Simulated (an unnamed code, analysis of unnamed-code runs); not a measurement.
# Migration in CsCaF3 (Pm-3m): V_F hop (3.2 Å), charge +1

How high is the barrier when F changes place in CsCaF3 (Pm-3m)? The case: V_F hop (3.2 Å), charge +1, in a cell of 60 host atoms with 1 F taken out.

Program: the unnamed code. Level of theory: plane-wave PAW DFT, PBEsol; nudged elastic band between two relaxed defect structures at fixed charge in a uniform background. Results are calculated unless marked as measured.

This is a report of a sequence of runs, with most program output left out.

## 1. Set-up

The cell holds 59 atoms: 12 Cs, 12 Ca and 35 F. Its edges and angles: a = 10.048 Å, b = 12.710 Å, c = 8.987 Å, α = 90.0°, β = 90.0°, γ = 108.4°. It derives from CsCaF3 (space group Pm-3m). Nearest the centre at fractional (0.667, 0.542, 0.250): Ca6 at 1.59 Å, F38 at 1.59 Å, F30 at 2.75 Å, F15 at 2.75 Å, Cs33 at 2.75 Å, Cs47 at 2.75 Å, F11 at 3.55 Å, Ca35 at 3.55 Å. The cell carries charge +1.

The cell's shortest repeat is 9.0 Å.

## 2. Relaxation of the start point, charge +1

The ends come first: from an unrelaxed start the top is counted from too high an energy, and the barrier comes out too low. Small random displacements break the symmetry of the ideal sites, so that the defect can distort if it gains by it. The charge of +1 is set by the electron count, and a uniform background keeps the cell neutral.

Input file qp1.start/input.yaml:

```yaml
crystal:
  lattice:
    - [8.98746481, 4.4937324, 0.0]
    - [-8.98746481, 8.98746481, 0.0]
    - [0.0, 0.0, 8.98746481]
  atoms:
    - { symbol: Cs, position: [0.0, 0.0, 0.0] }
    - { symbol: Cs, position: [0.33333333, 0.33333333, 0.0] }
    - { symbol: Cs, position: [0.66666667, 0.16666667, 0.0] }
    - { symbol: Ca, position: [0.0, 0.25, 0.25] }
    - { symbol: Ca, position: [0.33333333, 0.08333333, 0.25] }
    - { symbol: Ca, position: [0.66666667, 0.41666667, 0.25] }
    - { symbol: F, position: [0.16666667, 0.16666667, 0.25] }
    - { symbol: F, position: [0.5, 0.0, 0.25] }
[... 47 atom lines left out ...]
    - { symbol: F, position: [0.83333333, 0.58333333, 0.75] }
    - { symbol: F, position: [0.0, 0.75, 0.5] }
    - { symbol: F, position: [0.33333333, 0.58333333, 0.5] }
    - { symbol: F, position: [0.66666667, 0.91666667, 0.5] }
total_charge: 1
basis:
  ecutwfc: 420
  xc_grid: 2
hamiltonian:
  xc: pbesol
kpoints:
  mp_grid: { grid: [1, 1, 1], shift: [0.25, 0.25, 0.25] }
scf:
  occupations: { method: fixed }
  max_iter: 100
output:
  forces: true
relax:
  f_tol: 0.02
  max_steps: 70
  random_displacement: { amplitude: 0.03, seed: 1039 }
```

The run is started by

```sh
> dft run input.yaml --threads 32 --pin off --max-ram 84787MiB --backend cuda --events-out ev --progress --plain --runs-dir out --max-vram 78GiB
```

The job ended after 3 s (1 × NVIDIA GB200 with 32 threads of Arm Neoverse V2, shared host; peak memory 1.4 GiB; 12 s of CPU time).

Relaxation path:

```csv
step,energy less that of the first step (eV),largest force component (eV/Å)
1,0.0000,1.8391
2,-0.6507,0.2727
3,-0.7640,0.1759
4,-0.7786,0.0375
5,-0.7799,0.0080
```

The atoms that moved most (Å, from the sites as typed, ahead of the random displacement, the mean shift of all atoms taken out):

```csv
atom,dx,dy,dz,length
F37,-0.045,-0.163,0.000,0.169
F38,0.045,0.163,0.000,0.169
F9,-0.057,0.159,0.000,0.169
F39,0.057,-0.158,0.000,0.168
Ca6,-0.006,-0.161,0.000,0.161
Ca34,0.006,0.161,0.000,0.161
F57,0.004,-0.137,-0.047,0.145
F42,0.004,-0.137,0.047,0.145
```

Neighbours of F38 at the end:

```csv
atom,distance (Å)
Ca6,2.219
Ca35,2.298
F15,3.109
F30,3.110
Cs33,3.123
Cs47,3.124
F41,3.148
F43,3.213
F58,3.213
F10,3.268
```

Numbers from this step:

* free energy: -116682.7091 eV
* r.m.s. move of the farther half of the atoms: 0.02076 Å
* largest move from the ideal geometry of this structure, a common shift of the far atoms taken out: 0.1777 Å

The relaxation gained 0.780 eV and ended with a largest force component of 0.008 eV/Å.

## 3. Relaxation of the end point, charge +1

The end point is relaxed in the same cell and settings, so that the two energies compare. Atoms more than 3.2 Å from the middle of the hop start where the first relaxation left them, the nearer ones on or close to their ideal places, with small random displacements.

Input file qp1.end/input.yaml:

```yaml
crystal:
  lattice:
    - [8.98746481, 4.4937324, 0.0]
    - [-8.98746481, 8.98746481, 0.0]
    - [0.0, 0.0, 8.98746481]
  atoms:
    - { symbol: Cs, position: [-0.0002327, 0.00284831, -0.00308062] }
    - { symbol: Cs, position: [0.32926546, 0.33165518, -0.00362189] }
[... 3 atom lines left out ...]
    - { symbol: Ca, position: [0.66666667, 0.41666667, 0.25] }
[... 2 atom lines left out ...]
    - { symbol: F, position: [0.8406456, 0.34683366, 0.2500058] }
[... 1 atom line left out ...]
    - { symbol: F, position: [0.49707156, 0.24727639, 0.25002077] }
[... 3 atom lines left out ...]
    - { symbol: F, position: [0.66666667, 0.41666667, 0.0] }
[... 14 atom lines left out ...]
    - { symbol: F, position: [0.66666667, 0.41666667, 0.5] }
[... 2 atom lines left out ...]
    - { symbol: Cs, position: [0.66666667, 0.66666667, 0.0] }
    - { symbol: Ca, position: [0.01215808, 0.76129354, 0.25002141] }
    - { symbol: Ca, position: [0.33308776, 0.58292197, 0.25000271] }
[... 2 atom lines left out ...]
    - { symbol: F, position: [0.833333, 0.583333, 0.25] }
    - { symbol: F, position: [0.82560301, 0.81909913, 0.25000867] }
[... 1 atom line left out ...]
    - { symbol: F, position: [0.49357152, 0.75172235, 0.25003619] }
[... 5 atom lines left out ...]
    - { symbol: Cs, position: [0.66666667, 0.66666667, 0.5] }
[... 11 atom lines left out ...]
    - { symbol: F, position: [0.66766704, 0.91610382, 0.50000694] }
total_charge: 1
basis:
  ecutwfc: 420
  xc_grid: 2
hamiltonian:
  xc: pbesol
kpoints:
  mp_grid: { grid: [1, 1, 1], shift: [0.25, 0.25, 0.25] }
scf:
  occupations: { method: fixed }
  max_iter: 100
output:
  forces: true
relax:
  f_tol: 0.02
  max_steps: 70
  random_displacement: { amplitude: 0.01, seed: 1039 }
```

Run time: 3.3 s. Hardware: 1 × NVIDIA GB200 with 32 threads; peak memory 1.5 GiB.

Relaxation path:

```csv
step,energy less that of the first step (eV),largest force component (eV/Å)
1,0.0000,1.9182
2,-0.8056,0.5300
3,-0.9556,0.1057
4,-0.9616,0.0497
5,-0.9635,0.0075
```

The atoms that moved most (Å, from the sites as typed, ahead of the random displacement):

```csv
atom,dx,dy,dz,length
Ca6,0.206,-0.004,0.000,0.206
F38,-0.190,-0.074,0.000,0.204
Ca35,-0.201,-0.009,0.000,0.201
Ca34,-0.071,-0.183,0.000,0.196
F39,-0.087,0.175,0.000,0.196
F41,0.175,-0.053,0.000,0.183
F9,0.140,-0.060,0.000,0.152
F10,0.122,0.053,0.000,0.133
```

Neighbours of F38 at the end:

```csv
atom,distance (Å)
Ca6,2.212
Ca34,2.298
F30,3.097
F15,3.097
Cs47,3.113
Cs33,3.113
F39,3.129
F57,3.214
F42,3.214
F37,3.231
F9,3.268
```

Numbers from this step:

```
free energy                                                                                       : -116682.7284 eV
r.m.s. move of the farther half of the atoms                                                      : 0.02492 Å
largest move from the ideal geometry of this structure, a common shift of the far atoms taken out : 0.2115 Å
```

The relaxation gained 0.963 eV and ended with a largest force component of 0.0075 eV/Å. The end lies 0.019 eV below the start.

## 4. Nudged elastic band, charge +1

5 movable images are laid between the ends on a pair-potential path, which keeps atoms from colliding in the first guess. Each image feels the true force across the path and a spring force along it. The highest image is set to climb to the top of the path.

This step: plane-wave PAW DFT, PBEsol; nudged elastic band between two relaxed defect structures at fixed charge in a uniform background.

Input file qp1.neb/input.yaml:

```yaml
crystal:
  lattice:
    - [8.98746481, 4.4937324, 0.0]
    - [-8.98746481, 8.98746481, 0.0]
    - [0.0, 0.0, 8.98746481]
  atoms:
    - { symbol: Cs, position: [0.00019227, 0.00347788, -0.00308049] }
    - { symbol: Cs, position: [0.32969043, 0.33228475, -0.00362176] }
    - { symbol: Cs, position: [0.66685736, 0.16367232, -0.0030644] }
    - { symbol: Ca, position: [0.000114, 0.25134766, 0.25000566] }
    - { symbol: Ca, position: [0.33351673, 0.08355114, 0.25000004] }
    - { symbol: Ca, position: [0.65444495, 0.40518269, 0.25002388] }
    - { symbol: F, position: [0.16548035, 0.16628312, 0.25003421] }
    - { symbol: F, position: [0.50152136, 0.00079912, 0.2499726] }
    - { symbol: F, position: [0.84107057, 0.34746323, 0.25000593] }
    - { symbol: F, position: [0.17305027, 0.41475255, 0.24999115] }
    - { symbol: F, position: [0.49749652, 0.24790596, 0.2500209] }
    - { symbol: F, position: [0.83348705, 0.08358237, 0.24999753] }
    - { symbol: F, position: [-0.00102864, 0.25040109, 1.45e-05] }
    - { symbol: F, position: [0.33345466, 0.08355291, -0.00010192] }
    - { symbol: F, position: [0.67662842, 0.42713927, 0.00524155] }
    - { symbol: Cs, position: [0.00013808, 0.0034964, 0.50303812] }
    - { symbol: Cs, position: [0.32963937, 0.33226611, 0.50358908] }
    - { symbol: Cs, position: [0.66690256, 0.16361297, 0.50304225] }
    - { symbol: Ca, position: [-0.00098854, 0.24968971, 0.75002498] }
    - { symbol: Ca, position: [0.33350779, 0.08355271, 0.74997398] }
    - { symbol: Ca, position: [0.66801141, 0.41820048, 0.74999562] }
    - { symbol: F, position: [0.16634333, 0.166941, 0.74998796] }
    - { symbol: F, position: [0.50068425, 0.00017252, 0.75001862] }
    - { symbol: F, position: [0.83265986, 0.33327811, 0.75000798] }
    - { symbol: F, position: [0.1662081, 0.41680517, 0.75005056] }
    - { symbol: F, position: [0.50131445, 0.25137587, 0.74997246] }
    - { symbol: F, position: [0.83351091, 0.08355244, 0.75003414] }
    - { symbol: F, position: [-0.00105194, 0.25041402, 0.50001232] }
    - { symbol: F, position: [0.33352527, 0.08354613, 0.50007544] }
    - { symbol: F, position: [0.67660005, 0.42714266, 0.4947677] }
    - { symbol: Cs, position: [0.00612523, 0.49734177, -0.00857032] }
    - { symbol: Cs, position: [0.33739386, 0.83482901, -0.00364049] }
    - { symbol: Cs, position: [0.66094788, 0.66980058, -0.00855462] }
    - { symbol: Ca, position: [0.01258305, 0.76192311, 0.25002155] }
    - { symbol: Ca, position: [0.33351272, 0.58355154, 0.25000284] }
    - { symbol: Ca, position: [0.66691865, 0.91577697, 0.24999703] }
    - { symbol: F, position: [0.15140561, 0.65646118, 0.2499984] }
    - { symbol: F, position: [0.51561911, 0.51063972, 0.2499494] }
    - { symbol: F, position: [0.82602797, 0.81972871, 0.2500088] }
    - { symbol: F, position: [0.16956781, 0.91918357, 0.25005268] }
    - { symbol: F, position: [0.49399649, 0.75235193, 0.25003632] }
    - { symbol: F, position: [-0.00964898, 0.73989801, 0.00524983] }
    - { symbol: F, position: [0.33353738, 0.58359006, 0.00010725] }
    - { symbol: F, position: [0.66806144, 0.91668835, 5.8e-07] }
    - { symbol: Cs, position: [0.00615972, 0.49729875, 0.50860444] }
    - { symbol: Cs, position: [0.33739396, 0.83481841, 0.50361306] }
    - { symbol: Cs, position: [0.66088954, 0.66981577, 0.50859652] }
    - { symbol: Ca, position: [-0.00098915, 0.74888598, 0.74999825] }
    - { symbol: Ca, position: [0.33353183, 0.58354678, 0.75001162] }
    - { symbol: Ca, position: [0.66801855, 0.9174205, 0.75001081] }
    - { symbol: F, position: [0.1672257, 0.66724449, 0.74996688] }
    - { symbol: F, position: [0.49982909, 0.49986384, 0.74999431] }
    - { symbol: F, position: [0.83438913, 0.83383216, 0.74998563] }
    - { symbol: F, position: [0.16569949, 0.91571698, 0.74995077] }
    - { symbol: F, position: [0.50083678, 0.75029365, 0.75001591] }
    - { symbol: F, position: [0.83352369, 0.58354696, 0.74998553] }
    - { symbol: F, position: [-0.00967459, 0.73990082, 0.49475737] }
    - { symbol: F, position: [0.33351044, 0.58351988, 0.49991028] }
    - { symbol: F, position: [0.668092, 0.91673339, 0.50000707] }
total_charge: 1
basis:
  ecutwfc: 420
  xc_grid: 2
hamiltonian:
  xc: pbesol
kpoints:
  mp_grid: { grid: [1, 1, 1], shift: [0.25, 0.25, 0.25] }
scf:
  occupations: { method: fixed }
  max_iter: 100
output:
  forces: true
neb:
  images: 5
  f_tol: 0.04
  climbing: true
  initial_path: idpp
  max_iterations: 45
  order_check: false
  final_atoms:
    - { symbol: Cs, position: [-7.595e-05, 0.00033906, 0.00011499] }
    - { symbol: Cs, position: [0.32821251, 0.3272328, -0.00859189] }
[... 3 atom lines left out ...]
    - { symbol: Ca, position: [0.68190606, 0.40986014, 0.24999264] }
[... 2 atom lines left out ...]
    - { symbol: F, position: [0.84683717, 0.33831778, 0.24999609] }
[... 1 atom line left out ...]
    - { symbol: F, position: [0.49687897, 0.25822469, 0.24998539] }
[... 3 atom lines left out ...]
    - { symbol: F, position: [0.65874567, 0.42134442, 0.00511876] }
[... 14 atom lines left out ...]
    - { symbol: F, position: [0.65875866, 0.42133179, 0.49487918] }
[... 2 atom lines left out ...]
    - { symbol: Cs, position: [0.67150099, 0.67342301, -0.00856796] }
    - { symbol: Ca, position: [-0.00641011, 0.7515205, 0.25000197] }
    - { symbol: Ca, position: [0.31779786, 0.59083342, 0.25000523] }
[... 2 atom lines left out ...]
    - { symbol: F, position: [0.81395909, 0.58601727, 0.25001631] }
    - { symbol: F, position: [0.83242788, 0.83645222, 0.25000647] }
[... 1 atom line left out ...]
    - { symbol: F, position: [0.50289645, 0.74247411, 0.25003106] }
[... 5 atom lines left out ...]
    - { symbol: Cs, position: [0.67148292, 0.67340638, 0.50858191] }
[... 11 atom lines left out ...]
    - { symbol: F, position: [0.66454895, 0.9167584, 0.50000905] }
```

Elapsed: 12 s, on 1 × NVIDIA GB200 with 32 threads; peak memory 2.2 GiB; 41 s of CPU time.

Images along the path:

```csv
image,path (Å),energy (eV),"F38: x, y, z (Å)"
0,0.000,0.0000,"0.045, 6.906, 2.246"
1,0.534,0.0950,"0.190, 7.312, 2.247"
2,1.068,0.3510,"0.500, 7.696, 2.248"
3,1.606,0.4650,"0.851, 8.069, 2.249"
4,2.159,0.3410,"1.232, 8.444, 2.248"
5,2.711,0.0700,"1.639, 8.774, 2.248"
6,3.263,-0.0190,"2.049, 8.925, 2.247"
```

Read from the output:

| Item | Value |
| --- | --- |
| free energy | -116682.2439 eV |
| barrier forward | 0.4652 eV |
| barrier backward | 0.4845 eV |
| end less start | -0.01928 eV |
| hop length | 2.844 Å |

Track of the atom that was set to move:

```csv
image,x (Å),y (Å),z (Å),nearest neighbour,distance (Å)
0,0.045,6.906,2.246,Ca,2.219
1,0.19,7.312,2.247,Ca,2.208
2,0.5,7.696,2.248,Ca,2.147
3,0.851,8.069,2.249,Ca,2.121
4,1.232,8.444,2.248,Ca,2.144
5,1.639,8.774,2.248,Ca,2.202
6,2.049,8.925,2.247,Ca,2.212
```

The band met its tolerance of 0.04 eV/Å after 6 iterations, with image 3 on top (the start counts as 0). F38, which moves farthest between the ends, has 2 Ca at 2.22 to 2.30 Å nearest at the start and 1 Ca at 2.12 Å at the top.

## 5. Single point at the start point, PBEsol, denser k-mesh

Three single points on a mesh of more k-points (start, top, end) test the sampling. The start is shown; top and end are run alike.

This step: plane-wave PAW DFT, PBEsol; single point of a defect supercell on a structure of the PBEsol path.

Input file qp1.start.mesh/input.yaml:

```yaml
crystal:
  lattice:
    - [8.98746481, 4.4937324, 0.0]
    - [-8.98746481, 8.98746481, 0.0]
    - [0.0, 0.0, 8.98746481]
  atoms:
    - { symbol: Cs, position: [0.00019227, 0.00347788, -0.00308049] }
    - { symbol: Cs, position: [0.32969043, 0.33228475, -0.00362176] }
[... 3 atom lines left out ...]
    - { symbol: Ca, position: [0.65444495, 0.40518269, 0.25002388] }
[... 2 atom lines left out ...]
    - { symbol: F, position: [0.84107057, 0.34746323, 0.25000593] }
[... 1 atom line left out ...]
    - { symbol: F, position: [0.49749652, 0.24790596, 0.2500209] }
[... 3 atom lines left out ...]
    - { symbol: F, position: [0.67662842, 0.42713927, 0.00524155] }
[... 14 atom lines left out ...]
    - { symbol: F, position: [0.67660005, 0.42714266, 0.4947677] }
[... 2 atom lines left out ...]
    - { symbol: Cs, position: [0.66094788, 0.66980058, -0.00855462] }
    - { symbol: Ca, position: [0.01258305, 0.76192311, 0.25002155] }
    - { symbol: Ca, position: [0.33351272, 0.58355154, 0.25000284] }
[... 2 atom lines left out ...]
    - { symbol: F, position: [0.51561911, 0.51063972, 0.2499494] }
    - { symbol: F, position: [0.82602797, 0.81972871, 0.2500088] }
[... 1 atom line left out ...]
    - { symbol: F, position: [0.49399649, 0.75235193, 0.25003632] }
[... 5 atom lines left out ...]
    - { symbol: Cs, position: [0.66088954, 0.66981577, 0.50859652] }
[... 11 atom lines left out ...]
    - { symbol: F, position: [0.668092, 0.91673339, 0.50000707] }
total_charge: 1
basis:
  ecutwfc: 420
  xc_grid: 2
hamiltonian:
  xc: pbesol
kpoints:
  mp_grid: { grid: [2, 2, 2], shift: [0.5, 0.5, 0.5] }
scf:
  occupations: { method: fixed }
  max_iter: 100
output:
  forces: true
  eigenvalues: true
checkpoint:
  write: "../qp1.start.mesh.run"
  compress: false
  write_wavefunctions: false
  write_every: 100000
```

Elapsed: 2.1 s, on 1 × NVIDIA GB200 with 32 threads; peak memory 1.3 GiB.

Numbers from this step:

| Quantity | Value |
| --- | --- |
| free energy | -116682.7018 eV |

## 6. Barrier from single points, PBEsol, denser k-mesh

Analysis of the runs above: barrier from PBEsol single points on the PBEsol path.

It gives:

* barrier forward: 0.4645 eV
* barrier backward: 0.4833 eV
* end less start: -0.01881 eV

This gives 0.464 eV against the band's 0.465 eV (backward 0.483 against 0.484 eV). This mesh holds only the band's own point and its sign variants, so it tests the average over those and no finer sampling.

[end of part 1 of 2]

[Logs are printed without paths, hosts, clocks, repeated set-up lines and the standing remarks that a program may print on its own settings, such as how far it seeks lower states.]

[Hosts, paths, dates, database ids (printed as entryN), source tags and the programs' standing remarks are cut or masked in the printed files.]
